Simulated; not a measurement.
# Angle-resolved view of monolayer YI3

How far below the vacuum do the levels of monolayer YI3 lie, and where along the normal do they sit?

Method: DFT, PBEsol, plane-wave PAW, default files, scalar-relativistic, in the first sound run; inputs show where later runs differ.

This is a report of a sequence of runs, with most program output left out.

## (1) The starting structure

It takes space group R-3 (No. 148, trigonal). The conventional cell has a = 7.486 Å, b = 7.486 Å, c = 20.880 Å, α = 90.00°, β = 90.00°, γ = 120.00°. I has 2 Y at 3.01 Å nearest. Nearest to Y lie 6 I at 3.01 Å. Farther neighbours and most contacts between anions are not listed.

As a file:

```cif
data_structure
_symmetry_space_group_name_H-M 'P 1'
_symmetry_Int_Tables_number 1
_cell_length_a 8.1929
_cell_length_b 8.1929
_cell_length_c 8.1929
_cell_angle_alpha 54.372
_cell_angle_beta 54.372
_cell_angle_gamma 54.372
_cell_volume 337.82
loop_
_atom_site_label
_atom_site_type_symbol
_atom_site_fract_x
_atom_site_fract_y
_atom_site_fract_z
_atom_site_occupancy
I1 I 0.07123 0.41754 0.76059 1
I2 I 0.76059 0.07123 0.41754 1
I3 I 0.41754 0.76059 0.07123 1
I4 I 0.92877 0.58246 0.23941 1
I5 I 0.23941 0.92877 0.58246 1
I6 I 0.58246 0.23941 0.92877 1
Y7 Y 0.16627 0.16627 0.16627 1
Y8 Y 0.83373 0.83373 0.83373 1
```

## (2) The crystal that the slab is cut from

The crystal itself, as given and without relaxation, is the reference for what the surface changes.

input.yaml

```yaml
crystal:
  lattice:
    - [3.7432, 2.1611375276, 6.96]
    - [-3.7432, 2.1611375276, 6.96]
    - [0.0, -4.3222750553, 6.96]
  atoms:
    - { symbol: I, position: [0.07123, 0.41754, 0.76059] }
    - { symbol: I, position: [0.76059, 0.07123, 0.41754] }
    - { symbol: I, position: [0.41754, 0.76059, 0.07123] }
    - { symbol: I, position: [0.92877, 0.58246, 0.23941] }
    - { symbol: I, position: [0.23941, 0.92877, 0.58246] }
    - { symbol: I, position: [0.58246, 0.23941, 0.92877] }
    - { symbol: "Y", position: [0.16627, 0.16627, 0.16627] }
    - { symbol: "Y", position: [0.83373, 0.83373, 0.83373] }
kpoints:
  mp_grid: { grid: [4, 4, 4] }
scf:
  occupations: { method: fermi_dirac, width: 0.02 }
  n_extra_bands: 4
hamiltonian:
  xc: pbesol
  pseudopotentials: { kind: paw }
output:
  forces: true
  stress: true
```

Started as:

```sh
dft run input.yaml --threads 4 --pin off --max-ram 14336MiB --backend cpu --events-out ev --progress --plain --runs-dir out
```

Run time: 4.1 s. Hardware: 4 threads of Arm Neoverse V2, shared host; peak memory 0.99 GiB; 16 s of CPU time.

This step gave:

- free energy: -52195.1905 eV
- Fermi energy: 5.737 eV
- gap by band count: 2.697 eV
- symmetry operations: 6
- pressure: -0.2462 GPa

The run ends at a pressure of -0.25 GPa, with forces up to 0.067 eV/Å.

## (3) Relaxing the atoms

System of this step: YI3. The cell holds 8 atoms: 6 I and 2 Y. Cell: a = 7.486 Å, b = 7.486 Å, c = 18.489 Å, α = 90.0°, β = 90.0°, γ = 120.0°. It derives from YI3. How the cell was made: sheets cut from a layered crystal; 1 sheet. Regions: L1, 3 atoms (3 I); L2, 2 atoms (2 Y); L3, 3 atoms (3 I). Vacuum lies along c.

The cut or typed positions aren't at rest, and spectra shift with geometry, so the relaxation comes first. A dispersion term is on.

input.yaml

```yaml
crystal:
  lattice:
    - [7.4864, 0.0, 0.0]
    - [-3.7432, 6.483412583, 0.0]
    - [0.0, 0.0, 18.4889088]
  atoms:
    - { symbol: I, position: [0.989196667, 0.321443333, 0.594351398] }
    - { symbol: I, position: [0.332246667, 0.010803333, 0.594351398] }
    - { symbol: I, position: [0.678556667, 0.667753333, 0.594351398] }
    - { symbol: "Y", position: [0.666666667, 0.333333333, 0.500447966] }
    - { symbol: "Y", position: [0.0, 0.0, 0.499552034] }
    - { symbol: I, position: [0.67747, 0.01189, 0.405648602] }
    - { symbol: I, position: [0.33442, 0.32253, 0.405648602] }
    - { symbol: I, position: [0.98811, 0.66558, 0.405648602] }
kpoints:
  mp_grid: { grid: [3, 3, 1] }
scf:
  occupations: { method: fermi_dirac, width: 0.02 }
  n_extra_bands: 8
hamiltonian:
  xc: pbesol
  pseudopotentials: { kind: paw }
  dispersion: d3bj
output:
  forces: true
  write_potential: true
  volumetric_format: []
relax:
  f_tol: 0.03
  max_steps: 45
  cell: { fix: [c, alpha, beta] }
```

The job ended after 13 s (4 threads; peak memory 1.3 GiB).

The steps of the relaxation:

| step | energy less that of the first step (eV) | largest force component (eV/Å) | pressure (GPa) | volume (Å³) |
| --- | --- | --- | --- | --- |
| 1 | 0.0000 | 0.0893 | -0.31 | 897.40 |
| 2 | -0.0353 | 0.0272 | -0.05 | 875.05 |
| 3 | -0.0471 | 0.0080 | 0.02 | 847.33 |
| 4 | -0.0471 | 0.0122 | 0.00 | 852.81 |
| 5* | -0.0453 | 0.0121 | 0.00 | 852.81 |

Relaxation steps marked * repeat the geometry before them on a plane-wave basis chosen anew for their cell, so energy and pressure can jump there.

The run keeps the 6 symmetry operations that it works with, so distortions that break them were not tested.

| cell as run | before | after | change |
| --- | --- | --- | --- |
| a (Å) | 7.486 | 7.298 | -2.5 % |
| b (Å) | 7.486 | 7.298 | -2.5 % |

The atoms that moved most (Å, along periodic axes as changes of fractional coordinates times the final cell, across vacuum about the mean position):

| atom | dx | dy | dz | length |
| --- | --- | --- | --- | --- |
| I8 | 0.067 | 0.007 | -0.001 | 0.067 |
| I3 | -0.067 | -0.007 | 0.001 | 0.067 |
| I6 | -0.027 | -0.061 | -0.001 | 0.067 |
| I1 | 0.027 | 0.061 | 0.001 | 0.067 |
| I2 | 0.039 | -0.054 | 0.001 | 0.067 |
| I7 | -0.039 | 0.054 | -0.001 | 0.067 |
| Y4 | 0.000 | 0.000 | -0.008 | 0.008 |
| Y5 | 0.000 | 0.000 | 0.008 | 0.008 |

Final coordinates:

```cif
data_structure
_symmetry_space_group_name_H-M 'P 1'
_symmetry_Int_Tables_number 1
_cell_length_a 7.2980
_cell_length_b 7.2980
_cell_length_c 18.4889
_cell_angle_alpha 90.000
_cell_angle_beta 90.000
_cell_angle_gamma 120.000
_cell_volume 852.81
loop_
_atom_site_label
_atom_site_type_symbol
_atom_site_fract_x
_atom_site_fract_y
_atom_site_fract_z
_atom_site_occupancy
I1 I 0.99778 0.33113 0.59439 1
I2 I 0.33336 0.00222 0.59439 1
I3 I 0.66887 0.66664 0.59439 1
Y4 Y 0.66667 0.33333 0.50003 1
Y5 Y 0.00000 0.00000 0.49997 1
I6 I 0.66889 0.00220 0.40561 1
I7 I 0.33331 0.33111 0.40561 1
I8 I 0.99780 0.66669 0.40561 1
```

This step gave:

```
free energy                                                         : -52196.6450 eV
Fermi energy                                                        : -0.7152 eV
pressure                                                            : -0.003747 GPa
gap on the k-mesh                                                   : 2.739 eV
ionisation potential, upper face                                    : 6.331 eV
upper vacuum level less the lowest empty level (Kohn–Sham affinity) : 3.592 eV
ionisation potential, lower face                                    : 6.331 eV
```

The relaxation ends with a largest force component of 0.012 eV/Å.

## (4) Layer-resolved bands, DOS and potential

The main run: bands along the zone's path, the projected DOS and the planar potential.

input.yaml

```yaml
crystal:
  lattice:
    - [7.2980272675, 0.0, 0.0]
    - [-3.6490136338, 6.3202770112, 0.0]
    - [0.0, 0.0, 18.4889088]
  atoms:
    - { symbol: I, position: [0.9977763013, 0.3311323642, 0.5943913196] }
    - { symbol: I, position: [0.3333560629, 0.0022236987, 0.5943913196] }
    - { symbol: I, position: [0.6688676358, 0.6666439371, 0.5943913196] }
    - { symbol: "Y", position: [0.6666666667, 0.3333333333, 0.5000344773] }
    - { symbol: "Y", position: [0.0, 0.0, 0.4999655227] }
    - { symbol: I, position: [0.6688903654, 0.0022009692, 0.4056086804] }
    - { symbol: I, position: [0.3333106038, 0.3311096346, 0.4056086804] }
    - { symbol: I, position: [0.9977990308, 0.6666893962, 0.4056086804] }
kpoints:
  mp_grid: { grid: [3, 3, 1] }
scf:
  occupations: { method: fermi_dirac, width: 0.02 }
  n_extra_bands: 18
hamiltonian:
  xc: pbesol
  pseudopotentials: { kind: paw }
output:
  forces: true
  write_potential: true
  volumetric_format: []
  dos:
    projected: true
    de: 0.05
    e_range: [-30, 12]
    method: { smearing: { sigma: 0.12, scheme: gaussian } }
  eigenstates:
    kpoints:
      - [0.33333333, 0.33333333, 0.0]
      - [0.31666667, 0.31666667, 0.0]
      - [0.3, 0.3, 0.0]
      - [0.28333333, 0.28333333, 0.0]
      - [0.26666667, 0.26666667, 0.0]
      - [0.25, 0.25, 0.0]
      # [... 40 more points ...]
      - [0.36666667, 0.26666667, 0.0]
      - [0.35, 0.3, 0.0]
    e_range: [-8.0, 6.0]
    unfold:
      supercell_matrix: [[1, 0, 0], [0, 1, 0], [0, 0, 1]]
      layers:
        axis: 3
        edges: [0.189263, 0.429197, 0.467548, 0.532452, 0.570802, 0.810736]
```

Elapsed: 46 s, on 4 threads; peak memory 2.7 GiB.

Numbers from this step:

```
free energy                                                         : -52195.0561 eV
zero of energy                                                      : valence-band maximum
share of occupied states in no projected shell                      : 0.0045 of the occupied states in the window
upper vacuum level less the lowest empty level (Kohn–Sham affinity) : 3.714 eV
gap on the path                                                     : 2.617 eV
```

A(k,E), total over k along the path and E. Zero: valence-band maximum.

Ten even steps from '0' (0.0 eV⁻¹) to '9' (8.6 eV⁻¹), each cell a mean:
```
344669997654445677654555667443
776654223444444442355543344677
443334555445653345544334444444
333334344455555533333444444333
554433211000000011122233333345
111123345555555543333222222111
344454555555555555444433333333
211100000000000000000111122112
000000000000000000000000000000
000000000000000000000000000000
000000000000000000000000000000
111111223444444432222211111111
998887766444444467777888888999
555788886766766767777788765555
999766788888888887777777778889
665555555567776655666555555566
111122222222122222212222211111
000000000000000000000000000000
000000000000000000000000000000
000000000000000000000000000000
000000000000000000000000000000
000000000000000000000000000000
```
Columns: k along the path (Å⁻¹) from 0 to 1.36; rows upwards: E (eV) from -6.34 to 6.94.

A(k,E), top over k along the path and E. Zero: valence-band maximum.

Values in eV⁻¹, 12 rows by 16 columns, each cell a mean:
```
1.58 1.59 1.70 1.57 1.33 1.14 0.98 1.02 1.34 1.26 1.23 1.37 1.11 1.31 1.53 1.56
0.65 0.64 0.59 0.77 0.83 0.94 1.13 1.06 0.86 0.78 0.68 0.61 0.84 0.87 0.75 0.64
0.28 0.27 0.35 0.38 0.35 0.25 0.23 0.24 0.28 0.33 0.34 0.36 0.38 0.33 0.24 0.27
0.39 0.39 0.38 0.37 0.35 0.39 0.43 0.42 0.36 0.36 0.35 0.39 0.39 0.38 0.37 0.38
0.04 0.03 0.03 0.02 0.02 0.02 0.02 0.02 0.02 0.02 0.02 0.03 0.04 0.04 0.04 0.04
0.03 0.03 0.03 0.04 0.04 0.05 0.05 0.05 0.04 0.04 0.03 0.03 0.03 0.03 0.03 0.03
1.67 1.48 1.35 1.40 1.41 1.38 1.33 1.36 1.44 1.47 1.41 1.40 1.47 1.45 1.60 1.70
1.87 1.93 2.15 2.27 2.09 1.98 2.02 1.95 2.01 2.12 2.19 2.11 2.02 1.93 1.83 1.83
1.56 1.47 1.41 1.35 1.29 1.62 1.66 1.67 1.44 1.34 1.34 1.36 1.31 1.33 1.42 1.54
0.04 0.05 0.06 0.06 0.05 0.05 0.04 0.05 0.05 0.06 0.09 0.12 0.14 0.11 0.06 0.04
0.01 0.01 0.01 0.01 0.01 0.01 0.01 0.01 0.01 0.01 0.01 0.01 0.01 0.01 0.01 0.01
0.01 0.01 0.01 0.01 0.01 0.01 0.01 0.01 0.01 0.01 0.01 0.01 0.01 0.01 0.01 0.01
```
Columns: k along the path (Å⁻¹) from 0 to 1.36; rows upwards: E (eV) from -6.34 to 6.94.

A(k,E), middle over k along the path and E. Zero: valence-band maximum.

Values in eV⁻¹, 12 rows by 16 columns, each cell a mean:
```
1.00 0.92 0.98 1.00 0.83 0.73 0.55 0.62 0.86 0.75 0.69 0.70 0.48 0.63 0.87 1.00
1.26 1.25 1.11 1.19 1.30 1.46 1.75 1.58 1.36 1.17 1.12 1.09 1.26 1.38 1.36 1.24
1.74 1.58 1.64 1.68 1.56 1.21 1.01 1.08 1.35 1.48 1.55 1.63 1.76 1.67 1.41 1.68
1.05 1.09 1.12 1.16 1.18 1.44 1.63 1.59 1.30 1.18 1.10 1.18 1.19 1.13 1.03 1.03
0.07 0.06 0.05 0.04 0.03 0.03 0.03 0.03 0.03 0.04 0.04 0.06 0.09 0.08 0.07 0.07
0.02 0.02 0.02 0.02 0.02 0.02 0.02 0.02 0.02 0.02 0.02 0.02 0.02 0.02 0.02 0.02
0.37 0.32 0.29 0.30 0.30 0.30 0.30 0.30 0.31 0.32 0.31 0.29 0.30 0.31 0.35 0.37
0.81 0.78 0.85 0.92 0.90 0.89 0.93 0.88 0.89 0.88 0.83 0.81 0.78 0.75 0.74 0.78
0.70 0.71 0.68 0.63 0.57 0.68 0.69 0.69 0.62 0.60 0.64 0.66 0.66 0.66 0.68 0.70
0.02 0.02 0.02 0.03 0.02 0.02 0.02 0.02 0.02 0.03 0.04 0.05 0.05 0.04 0.03 0.02
0.01 0.01 0.01 0.01 0.01 0.01 0.01 0.01 0.01 0.01 0.01 0.01 0.01 0.01 0.01 0.01
0.00 0.00 0.00 0.00 0.00 0.00 0.00 0.00 0.00 0.00 0.00 0.00 0.00 0.00 0.00 0.00
```
Columns: k along the path (Å⁻¹) from 0 to 1.36; rows upwards: E (eV) from -6.34 to 6.94.

Peaks of A(k,E) at the labelled points: for each region the eleven nearest the zero at most, each over 6 % of that point's highest, and the highest may be left out; weight and spread sum the levels within three half widths or 0.3 eV, so near peaks share levels. Peaks of the spectral function, the first 40 of 99 rows:

| point | weight on | E (eV) | A (1/eV) | weight near the peak | rms spread of levels (eV) |
| --- | --- | --- | --- | --- | --- |
| K | total | -2.72 | 13.08 | 2 | 0 |
| K | total | -2.36 | 7.709 | 3 | 0.087 |
| K | total | -2.16 | 13.71 | 4 | 0.126 |
| K | total | -2 | 8.664 | 5 | 0.159 |
| K | total | -1.82 | 13.9 | 5 | 0.174 |
| K | total | -1.56 | 11.6 | 4 | 0.132 |
| K | total | -1.02 | 13.49 | 3 | 0.095 |
| K | total | -0.82 | 8.216 | 6 | 0.199 |
| K | total | -0.56 | 15.62 | 6 | 0.167 |
| K | total | -0.34 | 13.61 | 5 | 0.122 |
| K | total | 2.74 | 14.58 | 3 | 0.039 |
| K | top | -2.72 | 3.907 | 0.597 | 0 |
| K | top | -2.36 | 2.225 | 0.926 | 0.085 |
| K | top | -2.16 | 4.379 | 1.247 | 0.123 |
| K | top | -2 | 2.738 | 1.533 | 0.158 |
| K | top | -1.82 | 3.988 | 1.462 | 0.177 |
| K | top | -1.56 | 3.319 | 1.142 | 0.133 |
| K | top | -1.02 | 4.41 | 1.002 | 0.096 |
| K | top | -0.82 | 2.833 | 2.033 | 0.198 |
| K | top | -0.56 | 5.39 | 2.05 | 0.167 |
| K | top | -0.34 | 4.566 | 1.701 | 0.122 |
| K | top | 2.74 | 2.198 | 0.442 | 0.038 |
| K | middle | -2.72 | 1.96 | 0.3 | 0 |
| K | middle | -2.36 | 1.329 | 0.412 | 0.092 |
| K | middle | -2.18 | 1.617 | 0.514 | 0.13 |
| K | middle | -2 | 0.979 | 0.683 | 0.161 |
| K | middle | -1.82 | 2.38 | 0.753 | 0.159 |
| K | middle | -1.56 | 1.785 | 0.651 | 0.129 |
| K | middle | -1.02 | 1.303 | 0.261 | 0.088 |
| K | middle | -0.82 | 0.596 | 0.482 | 0.203 |
| K | middle | -0.56 | 1.121 | 0.436 | 0.166 |
| K | middle | -0.34 | 1.015 | 0.369 | 0.124 |
| K | middle | 2.74 | 5.545 | 1.187 | 0.04 |
| Γ | total | -2.74 | 11.72 | 2 | 0.016 |
| Γ | total | -2.26 | 15.21 | 4 | 0.057 |
| Γ | total | -2.14 | 14.94 | 4 | 0.057 |
| Γ | total | -1.8 | 8.565 | 4 | 0.103 |
| Γ | total | -1.68 | 9.852 | 6 | 0.143 |
| Γ | total | -1.56 | 15.45 | 6 | 0.143 |
| Γ | total | -1.4 | 14.9 | 6 | 0.14 |

The DOS has structure finer than the step of the table below, so its rows give means over 2 eV, whole bins alone (the curve runs from -23.8 to 6.69 eV). Peaks (eV: height): total -21.9: 51.0, -11.2: 36.4, -2.2: 23.7, -1.6: 22.2; I 5p -2.2: 20.2, -1.6: 17.9, -1.0: 19.8, -0.4: 16.7; I 5s -11.2: 34.0; Y 4d 2.8: 8.78, 3.2: 7.54, 3.9: 9.77, 4.8: 7.08; Y 5s -11.6: 0.901, -2.7: 1.54, 5.9: 1.80, 6.4: 1.76.

* holds the states left over by the projection beside any projected weight of its own. Table of DOS by E, zero at the valence-band maximum; means over each step; values in states/eV/cell:

| E (eV) | total | I 5p | I 5s | Y 4d | Y 5s | Y 5p* | Y 4p |
| --- | --- | --- | --- | --- | --- | --- | --- |
| -22 | 6.00 | 0.0592 | 0.0230 | 0.00329 | 0.00266 | 0 | 5.91 |
| -20 | 0 | 0 | 0 | 0 | 0 | 0 | 0 |
| -18 | 0 | 0 | 0 | 0 | 0 | 0 | 0 |
| -16 | 0 | 0 | 0 | 0 | 0 | 0 | 0 |
| -14 | 0 | 0 | 0 | 0 | 0 | 0 | 0 |
| -12 | 5.79 | 0.0189 | 5.33 | 0.220 | 0.190 | 0.0318 | 0 |
| -10 | 0.208 | 5.5e-4 | 0.199 | 0.00603 | 3.6e-4 | 0.00164 | 0 |
| -8 | 0 | 0 | 0 | 0 | 0 | 0 | 0 |
| -6 | 0 | 0 | 0 | 0 | 0 | 0 | 0 |
| -4 | 0.256 | 0.191 | 0.00328 | 0.0231 | 0.0367 | 0.00163 | 0 |
| -2 | 11.7 | 9.77 | 0.112 | 1.43 | 0.282 | 0.137 | 0 |
| 0 | 6.01 | 5.70 | 0.0141 | 0.234 | 0.0125 | 0.0503 | 0 |
| 2 | 1.56 | 0.229 | 0.00233 | 1.25 | 0.00557 | 0.0770 | 0 |
| 4 | 5.90 | 0.842 | 0.0495 | 4.51 | 0.110 | 0.389 | 0 |

Sums over each group's atoms; a table of it gives point samples, which can step over narrow peaks. DOS of the group against E, zero at the valence-band maximum; values in states/eV:

| E (eV) | layer 1: I 5p | layer 3: I 5p | layer 1: I 5s | layer 3: I 5s | layer 2: Y 4d | layer 2: Y 5s | layer 2: Y 4p |
| --- | --- | --- | --- | --- | --- | --- | --- |
| -22 | 0.157 | 0.157 | 0.0651 | 0.0651 | 0.0173 | 0.0143 | 37.4 |
| -20 | 0 | 0 | 0 | 0 | 0 | 0 | 0 |
| -18 | 0 | 0 | 0 | 0 | 0 | 0 | 0 |
| -16 | 0 | 0 | 0 | 0 | 0 | 0 | 0 |
| -14 | 0 | 0 | 0 | 0 | 0 | 0 | 0 |
| -12 | 8.1e-5 | 8.1e-5 | 0.0286 | 0.0286 | 9.6e-6 | 0.0128 | 0 |
| -10 | 0 | 0 | 0 | 0 | 0 | 0 | 0 |
| -8 | 0 | 0 | 0 | 0 | 0 | 0 | 0 |
| -6 | 0 | 0 | 0 | 0 | 0 | 0 | 0 |
| -4 | 0 | 0 | 0 | 0 | 0 | 0 | 0 |
| -2 | 4.16 | 4.16 | 0.0200 | 0.0200 | 1.38 | 0.0229 | 0 |
| 0 | 1.38 | 1.38 | 4.4e-4 | 4.4e-4 | 0.0343 | 3.9e-4 | 0 |
| 2 | 0 | 0 | 0 | 0 | 0 | 0 | 0 |
| 4 | 0.554 | 0.554 | 0.00780 | 0.00780 | 8.92 | 0.178 | 0 |
| 6 | 0.327 | 0.327 | 0.0923 | 0.0923 | 0.516 | 1.46 | 0 |

This run's widths, added to any smearing of the DOS itself: Gaussian 0.6 eV, Lorentzian 0.05 eV plus 0.05 an eV of depth. The intensity by binding energy, zero at the valence-band maximum; values in % of the maximum within 13 eV:

| binding energy (eV) | 21.2 eV | 40.8 eV | 150 eV | 1486.7 eV | 5950 eV |
| --- | --- | --- | --- | --- | --- |
| -1 | 0.955 | 1.07 | 1.10 | 1.22 | 1.04 |
| 0 | 30.9 | 30.8 | 29.5 | 36.7 | 31.6 |
| 1 | 87.5 | 87.3 | 84.9 | 98.5 | 83.6 |
| 2 | 90.6 | 90.7 | 90.0 | 91.8 | 75.2 |
| 3 | 24.7 | 25.3 | 26.7 | 28.3 | 24.3 |
| 4 | 1.45 | 1.67 | 1.88 | 1.93 | 1.68 |
| 5 | 0.525 | 0.776 | 1.03 | 1.01 | 0.929 |
| 6 | 0.285 | 0.585 | 0.960 | 0.895 | 0.876 |
| 7 | 0.181 | 0.556 | 1.15 | 1.02 | 1.07 |
| 8 | 0.126 | 0.634 | 1.69 | 1.44 | 1.61 |
| 9 | 0.0924 | 0.906 | 3.20 | 2.65 | 3.12 |
| 10 | 0.0709 | 2.18 | 10.4 | 8.34 | 10.3 |
| 11 | - | 15.2 | 85.5 | 67.7 | 85.4 |
| 12 | - | 5.93 | 32.2 | 25.7 | 32.3 |
| 13 | - | 1.57 | 5.59 | 4.62 | 5.44 |
| 14 | - | 1.21 | 2.61 | 2.31 | 2.40 |
| 15 | - | 1.32 | 1.89 | 1.81 | 1.61 |
| 16 | - | 1.66 | 1.80 | 1.85 | 1.41 |
| 17 | - | 2.30 | 2.10 | 2.27 | 1.54 |
| 18 | - | 3.54 | 2.93 | 3.27 | 2.05 |
| 19 | - | 6.29 | 4.92 | 5.59 | 3.34 |
| 20 | - | 14.3 | 10.8 | 12.5 | 7.24 |
| 21 | - | 52.4 | 39.3 | 45.4 | 26.1 |
| 22 | - | 136 | 102 | 118 | 67.4 |
| 23 | - | 38.6 | 28.9 | 33.4 | 19.2 |

Maxima picked by a test of local sharpness, so broad peaks and shoulders can be missing; peaks within 0.45 eV of a curve's cut are left out. Valence peaks, by row:

| photon energy (eV) | binding energy (eV) | height (% of the maximum within 13 eV) | main shell | its share (%) |
| --- | --- | --- | --- | --- |
| 21.2 | 1.688 | 100 | I 5p | 73.18 |
| 21.2 | 0.9378 | 87.67 | I 5p | 88.16 |
| 40.8 | 21.89 | 138.7 | Y 4p | 99.66 |
| 40.8 | 11.24 | 17.73 | I 5s | 71.33 |
| 40.8 | 1.688 | 100 | I 5p | 72.52 |
| 40.8 | 0.9378 | 87.39 | I 5p | 87.64 |
| 150 | 21.89 | 103.8 | Y 4p | 99.23 |
| 150 | 11.24 | 100 | I 5s | 94.22 |
| 150 | 1.688 | 99.49 | I 5p | 68.7 |
| 1487 | 21.89 | 119.9 | Y 4p | 99.34 |
| 1487 | 11.24 | 79.18 | I 5s | 96.92 |
| 1487 | 1.638 | 100 | I 5p | 90.16 |
| 1487 | 0.8878 | 99.59 | I 5p | 95.87 |
| 5950 | 21.89 | 68.71 | Y 4p | 98.82 |
| 5950 | 11.24 | 100 | I 5s | 98.84 |
| 5950 | 1.638 | 81.5 | I 5p | 96.42 |
| 5950 | 0.8378 | 84.83 | I 5p | 98.23 |

From the valence-band maximum. Table of planar mean, electrostatic potential by z:

z (Å), planar mean, electrostatic potential (eV) and a bar from the least value:
```
      0.0       6.33 ##############################
      0.5       6.33 ##############################
      1.0       6.33 ##############################
      1.5       6.33 ##############################
      2.0       6.33 ##############################
      2.5       6.33 ##############################
      3.0       6.33 ##############################
      3.5       6.33 ##############################
      4.0       6.33 ##############################
      4.5       6.32 ##############################
      5.0       6.30 ##############################
      5.5       6.20 ##############################
      6.0       5.73 ############################
      6.5       3.61 #####################
      7.0       0.20 ##########
      7.5       0.13 ##########
      8.0      -1.26 #####
      8.5      -0.99 ######
      9.0      -2.96 
      9.5      -2.91 
     10.0      -0.98 ######
     10.5      -1.26 #####
     11.0       0.13 ##########
     11.5       0.22 ##########
     12.0       3.69 #####################
     12.5       5.75 ############################
     13.0       6.21 ##############################
     13.5       6.30 ##############################
     14.0       6.33 ##############################
     14.5       6.33 ##############################
     15.0       6.33 ##############################
     15.5       6.33 ##############################
     16.0       6.33 ##############################
     16.5       6.33 ##############################
     17.0       6.33 ##############################
     17.5       6.33 ##############################
     18.0       6.33 ##############################
```

[end of part 1 of 2]

[Logs are printed without paths, hosts, clocks, repeated set-up lines and the standing remarks that a program may print on its own settings, such as how far it seeks lower states.]

[Hosts, paths, dates, database ids (printed as entryN), source tags and the programs' standing remarks are cut or masked in the printed files.]

[Maps of the electrostatic potential energy from the program leave out the sawtooth potential of an applied field or a dipole correction, so their vacuum need not be flat; work functions include it.]
